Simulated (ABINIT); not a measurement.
# A GW chain in ABINIT: AlPO4 (P6_3mc), part 3 of 3

Aim: the G0W0 gap of AlPO4 (P6_3mc) on LDA, step by step.

ABINIT 10.8.3; LDA and many-body steps on it, plane waves. Known limits of the many-body steps: not at the basis limit; coarse k mesh.

So far. Step 3 (Bands along the symmetry lines): The gap is 5.343 eV, as in the run before at this level. Step 4 (Empty states on the mesh, 3×3×2 mesh, 533 bands): On this mesh the gap is 5.343 eV.

## (5) Screening, 3×3×2 mesh, 485 bands, screening to 201.4 eV

The RPA dielectric matrix is built and inverted for each q.

This step: RPA screening on LDA, plane waves, norm-conserving pseudopotentials.

run.abi reads:

```
acell 3*1.0 Angstrom
rprim 
  5.286038595291 -0.000000000023 0.000000000000
  -2.643019297626 4.577843708919 0.000000000000
  0.000000000000 0.000000000000 8.629421130000
ntypat 3
znucl 13 15 8
natom 12
typat 1 1 2 2 3 3 3 3 3 3 3 3
xred 
  0.333333333333 0.666666666667 0.061953480000
  0.666666666667 0.333333333333 0.561953480000
  0.666666666667 0.333333333333 0.936991050000
  0.333333333333 0.666666666667 0.436991050000
  0.021461586667 0.510730793333 0.495434450000
  0.510730793333 0.021461586667 0.995434450000
  0.978538413333 0.489269206667 0.995434450000
  0.333333333333 0.666666666667 0.261550200000
  0.666666666667 0.333333333333 0.761550200000
  0.489269206667 0.510730793333 0.495434450000
  0.489269206667 0.978538413333 0.495434450000
  0.510730793333 0.489269206667 0.995434450000
pp_dirpath "pseudos"
pseudos "Al.upf, P.upf, O.upf"
ecut 36
ngkpt 3 3 2
nshiftk 1
shiftk 0 0 0
kptopt 1
chksymbreak 0
istwfk *1
occopt 1
irdwfk 1
optdriver 3
nband 485
ecuteps 7.4
inclvkb 2
awtr 1
symchi 1
indata_prefix "in"
outdata_prefix "out"
tmpdata_prefix "tmp"
```

Started as:

```sh
> OMP_NUM_THREADS=1 mpirun -n 8 abinit run.abi > log
```

Numbers of over 12 decimals in the logs are rounded to 6 here.

Log:

```text
.Version 10.8.3 of ABINIT. v10.8.2 released Aug 2026.

 Symmetries : space group P6_3 m c (#186); Bravais hP (primitive hexag.)
[... echo of the input left out ...]
== DATASET  1 ==================================================================
-   mpi_nproc: 8, omp_nthreads: 1 (-1 if OMP is not activated)

--- !DatasetInfo
iteration_state: {dtset: 1, }
dimensions: {natom: 12, nkpt: 6, mband: 485, nsppol: 1, nspinor: 1, nspden: 1, mpw: 14624, }
cutoff_energies: {ecut:  36.0, pawecutdg:  -1.0, }
electrons: {nelect:   6.40000000E+01, charge:   0.00000000E+00, occopt:   1.00000000E+00, tsmear:   1.00000000E-02, }

 SCREENING: Calculation of the susceptibility and dielectric matrices

 Based on a program developped by R.W. Godby, V. Olevano, G. Onida, and L. Reining.
 Incorporated in ABINIT by V. Olevano, G.-M. Rignanese, and M. Torrent.
.Using double precision arithmetic ; gwpc =  8

[... cell and pseudopotentials left out ...]
--------------------------------------------------------------------------------

 ==== K-mesh for the wavefunctions ====
 Number of points in the irreducible wedge :     6
[... list of points left out ...]
 Together with 12 symmetry operations and time-reversal symmetry
 yields    18 points in the full Brillouin Zone.

 ==== Q-mesh for the screening function ====
 Number of points in the irreducible wedge :     6
[... list of points left out ...]
 Together with 12 symmetry operations and time-reversal symmetry
 yields    18 points in the full Brillouin Zone.

 setmesh: FFT mesh size selected  =    36x   36x   64
          total number of points  =        82944

 vcoul_init : cutoff-mode = AUXILIARY_FUNCTION
 q-points for optical limit:   1
     1)      0.000010    0.000020    0.000030

- screening: taking advantage of time-reversal symmetry
- Maximum band index for partially occupied states nbvw = 32
- Remaining bands to be divided among processors   nbcw = 453
- Number of bands treated by each node ~56

 Number of electrons calculated from density =   64.0000; Expected =   64.0000
 average of density, n =  0.045416
 r_s =    1.7387
 omega_plasma =   20.5571 [eV]

 calculating chi0 at frequencies [eV] :
  1    0.000000E+00    0.000000E+00
  2    0.000000E+00    2.055705E+01

--------------------------------------------------------------------------------
  q-point number  1        q = ( 0.000000, 0.000000, 0.000000) [r.l.u.]
--------------------------------------------------------------------------------
[... chi0 elements left out ...]
 For q-point:  0.000010 0.000020 0.000030
  dielectric constant =   1.9467
  dielectric constant without local fields =   2.1422

  Average fulfillment of the sum rule on Im[epsilon] for q-point    1 :     76.63  [%]
[... wings left out ...]
  q-point number  2        q = ( 0.333333, 0.000000, 0.000000) [r.l.u.]
--------------------------------------------------------------------------------
[... chi0 elements left out ...]
  Average fulfillment of the sum rule on Im[epsilon] for q-point    2 :     79.16  [%]

 [... 4 further q-points ...]
```

The job ended after 16 min (8 MPI ranks of Arm Neoverse V1, shared host; peak memory 8.9 GiB).

Numbers from this step:

```
ε∞ with local fields, on this mesh, along the program's q direction : 1.947
the same without local fields                                       : 2.142
plasma frequency                                                    : 20.56 eV
plane waves in the screening matrix                                 : 1351
```

Local fields lower ε∞ by 9 %. On a Γ-centred mesh this coarse the value itself is usually too large, while a short band sum pulls it down.

## (6) Self-energy, 3×3×2 mesh, 485 bands, screening to 201.4 eV

The self-energy is evaluated for the states that the input lists, and the levels follow from it, in one-shot runs by the linearised quasiparticle equation.

This step: G0W0 on LDA, plane waves, norm-conserving pseudopotentials.

Edit run.abi of step 5 so:

```diff
@@ -33,8 +33,17 @@
 irdwfk 1
-optdriver 3
+optdriver 4
 nband 485
+gwcalctyp 0
+ecutsigx 36
+symsigma 1
+nkptgw 2
+kptgw 
+  0.0000000000 0.0000000000 0.0000000000
+  0.0000000000 0.0000000000 0.5000000000
+bdgw 
+  31 34
+  31 34
 ecuteps 7.4
-inclvkb 2
-awtr 1
-symchi 1
+irdscr 1
+ppmodel 1
 indata_prefix "in"
```

Log:

```text
.Version 10.8.3 of ABINIT. v10.8.2 released Aug 2026.

 Symmetries : space group P6_3 m c (#186); Bravais hP (primitive hexag.)
[... echo of the input left out ...]
== DATASET  1 ==================================================================
-   mpi_nproc: 8, omp_nthreads: 1 (-1 if OMP is not activated)

--- !DatasetInfo
iteration_state: {dtset: 1, }
dimensions: {natom: 12, nkpt: 6, mband: 485, nsppol: 1, nspinor: 1, nspden: 1, mpw: 14624, }
cutoff_energies: {ecut:  36.0, pawecutdg:  -1.0, }
electrons: {nelect:   6.40000000E+01, charge:   0.00000000E+00, occopt:   1.00000000E+00, tsmear:   1.00000000E-02, }

 SIGMA: Calculation of the GW corrections

 Based on a program developped by R.W. Godby, V. Olevano, G. Onida, and L. Reining.
 Incorporated in ABINIT by V. Olevano, G.-M. Rignanese, and M. Torrent.
.Using double precision arithmetic ; gwpc =  8

[... cell and pseudopotentials left out ...]
--------------------------------------------------------------------------------

 ==== K-mesh for the wavefunctions ====
 Number of points in the irreducible wedge :     6
[... list of points left out ...]
 Together with 12 symmetry operations and time-reversal symmetry
 yields    18 points in the full Brillouin Zone.

 ==== Q-mesh for screening function ====
 Number of points in the irreducible wedge :     6
[... list of points left out ...]
 Together with 12 symmetry operations and time-reversal symmetry
 yields    18 points in the full Brillouin Zone.

 vcoul_init : cutoff-mode = AUXILIARY_FUNCTION
 q-points for optical limit:   1
     1)      0.000010    0.000020    0.000030
 setmesh: FFT mesh size selected  =    48x   48x   90
          total number of points  =       207360

 Number of electrons calculated from density =   64.0000; Expected =   64.0000
 average of density, n =  0.045416
 r_s =    1.7387
 omega_plasma =   20.5571 [eV]

 === KS Band Gaps ===
  >>>> For spin  1
   Minimum direct gap =   5.3430 [eV], located at k-point      :   0.0000  0.0000  0.0000
   Fundamental gap    =   5.3430 [eV], Top of valence bands at :   0.0000  0.0000  0.0000
                                       Bottom of conduction at :   0.0000  0.0000  0.0000
 SIGMA fundamental parameters:
 PLASMON POLE MODEL  1
 number of plane-waves for SigmaX                14547
 number of plane-waves for SigmaC and W           1351
 number of plane-waves for wavefunctions         14547
 number of bands                                   485
 number of independent spin polarizations            1
 number of spinorial components                      1
 number of k-points in IBZ                           6
 number of q-points in IBZ                           6
 number of symmetry operations                      12
 number of k-points in BZ                           18
 number of q-points in BZ                           18
 number of frequencies for dSigma/dE                 9
 frequency step for dSigma/dE [eV]                0.25
 number of omega for Sigma on real axis              0
 max omega for Sigma on real axis  [eV]           0.00
 zcut for avoiding poles [eV]                     0.10

 EPSILON^-1 parameters (SCR file):
 dimension of the eps^-1 matrix on file           1351
 dimension of the eps^-1 matrix used              1351
 number of plane-waves for wavefunctions         14547
 number of bands                                   485
 number of q-points in IBZ                           6
 number of frequencies                               2
 number of real frequencies                          1
 number of imag frequencies                          1

 matrix elements of self-energy operator (all in [eV])

 Perturbative Calculation

--- !SelfEnergy_ee
iteration_state: {dtset: 1, }
kpoint     : [   0.000,    0.000,    0.000, ]
spin       : 1
KS_gap     :    5.343
QP_gap     :    8.484
Delta_QP_KS:    3.141
data: !SigmaeeData |
     Band     E0 <VxcDFT>   SigX SigC(E0)      Z dSigC/dE  Sig(E)    E-E0       E
       31  -1.641 -20.050 -25.868   3.645   0.814  -0.228 -21.818  -1.769  -3.410
       32  -1.636 -20.063 -25.878   3.644   0.814  -0.228 -21.830  -1.767  -3.402
       33   3.708  -8.016  -4.059  -2.414   0.891  -0.123  -6.641   1.375   5.082
       34   5.816  -9.901  -5.102  -2.846   0.876  -0.141  -8.190   1.711   7.527

--- !SelfEnergy_ee
iteration_state: {dtset: 1, }
kpoint     : [   0.000,    0.000,    0.500, ]
spin       : 1
KS_gap     :    6.064
QP_gap     :    9.260
Delta_QP_KS:    3.196
data: !SigmaeeData |
     Band     E0 <VxcDFT>   SigX SigC(E0)      Z dSigC/dE  Sig(E)    E-E0       E
       31  -1.638 -20.057 -25.873   3.645   0.814  -0.228 -21.824  -1.768  -3.406
       32  -1.638 -20.057 -25.873   3.645   0.814  -0.228 -21.824  -1.768  -3.406
       33   4.425  -8.299  -4.289  -2.403   0.889  -0.125  -6.871   1.428   5.854
       34   4.425  -8.299  -4.289  -2.403   0.889  -0.125  -6.871   1.428   5.854

== END DATASET(S) ==============================================================
================================================================================

 -outvars: echo values of variables after computation  --------
           etotal      0.0000000000E+00
            nband         485
             nkpt           6
          spgroup         186
 [... the other variables as echoed above ...]

 Calculation completed.
```

Elapsed: 4.2 min, on 8 MPI ranks; peak memory 11 GiB; 33 min of CPU time.

This step gave:

- G0W0 gap on the points computed: 8.484 eV
- starting gap on the mesh: 5.343 eV
- k of the valence top: 0, 0, 0
- k of the conduction bottom: 0, 0, 0
- Z at the valence top: 0.814
- Z at the conduction bottom: 0.891
- least direct G0W0 gap on the computed points: 8.484 eV

The gap on the mesh goes from 5.34 eV to 8.48 eV, a correction of +3.14 eV.

Limits: finite bands, cutoff and mesh; coarse k mesh. v1 is the top filled band, c1 the lowest empty one. Levels before and after the correction, in eV, zero at the valence-band top of each column:

|  | conduction bottom | valence top |
| --- | --- | --- |
| Kohn-Sham | 5.34 | 0.00 |
| G0W0 | 8.48 | 0.00 |

|  | level | energy (eV) |
| --- | --- | --- |
| Kohn-Sham | Γ v2 | -0.006 |
| Kohn-Sham | Γ v1 | 0.000 |
| Kohn-Sham | Γ c1 | 5.343 |
| Kohn-Sham | Γ c2 | 7.451 |
| G0W0 | Γ v2 | -0.008 |
| G0W0 | Γ v1 | 0.000 |
| G0W0 | Γ c1 | 8.484 |
| G0W0 | Γ c2 | 10.929 |

## (7) Where the time went

Times are wall times on the hardware named with each run, good to a factor of about two.

| step | time | share | memory (GiB) |
| --- | --- | --- | --- |
| ground state | 45 s | 2 % | 0.78 |
| bands along the symmetry lines | 95 s | 4 % | 1.1 |
| empty states on the mesh | 14 min | 38 % | 1.7 |
| screening | 16 min | 44 % | 8.9 |
| self-energy | 4.2 min | 12 % | 11 |

## (8) What came out

```yaml
lda_gap: 5.34 eV, direct
g0w0_gap_on_the_mesh: 8.48 eV
gw_settings: 3×3×2 mesh, 485 bands, screening to 201.4 eV, Godby-Needs plasmon pole
known_limits: not at the basis limit; coarse k mesh
```

In words: G0W0 moves the gap on the mesh from 5.34 eV to 8.48 eV (+3.14 eV), with Z of 0.81 and 0.89 at the edges. Local fields lower the RPA ε∞ on this mesh from 2.14 to 1.95; a Γ-centred mesh this coarse tends to raise both, most where the direct gap is narrow, while a short band sum lowers them. Only 2 of the mesh's irreducible points were corrected, so a valley elsewhere could overtake. Bands and cutoff are finite, so the gap is not at the basis limit. The miss can reach some tenths of an eV and take either sign; the mesh is an error of its own. In the G0W0 run levels were corrected at 2 k points alone, so a gap called «on the mesh» is the least over those, and an edge elsewhere would be missed. The 3×3×2 mesh is coarse for this cell, which bears on the long-range parts of exchange and screening.

[Paths, hosts, dates, memory and timing lines, banners, echoed tables and standing remarks are left out of the program output.]

[Logs are printed without paths, hosts, clocks, repeated set-up lines and the standing remarks that a program may print on its own settings, such as how far it seeks lower states.]

[Runs of the session that timed out or met a known fault of the program may be left out.]

[Hosts, paths, dates, database ids (printed as entryN), source tags and the programs' standing remarks are cut or masked in the printed files.]

[G0W0 gaps are taken among the corrected bands and points alone; a level outside them can change the order at an edge.]

[Where the unnamed code stands beside ABINIT at settings called matched, ABINIT's density can come from a denser mesh and the files from another edition; pairs whose starting gaps differed by over 0.03 eV were left out, so agreement reads better than it is.]
